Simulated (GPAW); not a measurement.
Computed results, one entry a study.

**Optical response of Ge**

Symmetry: Fd-3m, No. 227, cubic system. The conventional cell has a = 5.658 Å, b = 5.658 Å, c = 5.658 Å, α = 90.00°, β = 90.00°, γ = 90.00°. Nearest to Ge lie 4 Ge at 2.45 Å.

| Quantity | Value |
| --- | --- |
| method | DFT, PBE, plane-wave PAW (GPAW data sets), scalar-relativistic, RPA, optical limit (and 2 further levels or steps) |
| program | GPAW 26.7.0 |
| settings of one run | response mesh 16×16×16, line width 0.1 eV, carrier damping 0.2 eV, local field cutoff 50 eV, cutoff 500 eV, RPA kernel |
| cost | 3 runs, 1.7 min in all on 1 thread of Arm Neoverse V2, shared host (the runs of this entry) |
| notes | The gap is so small that the smearing puts carriers across it; at a true gap they would be absent, and excitons are missing too. GPAW’s carrier term has the form −ωp²/(ω + i·rate)², which damps like twice the rate and fails at low energy, so the curves leave the lowest energies out. The carriers’ damping of 0.2 eV is typed, not computed; it shapes the response at the lowest energies. |
| main peak of the optical conductivity above 1 eV, first axis | 3.79 eV |
| centre of weight of the strongest loss peak in the window, first axis | 16.5 eV |

At this level (PBE, RPA) Ge is a semimetal or has a tiny gap, with few carriers whose number hangs on mesh and smearing,; it reflects 43 % at 550 nm. In reflection the computed colour is light grey: x = 0.307, y = 0.322, luminous reflectivity 44 %.

[Hosts, paths, dates, database ids (printed as entryN), source tags and the programs' standing remarks are cut or masked in the printed files.]
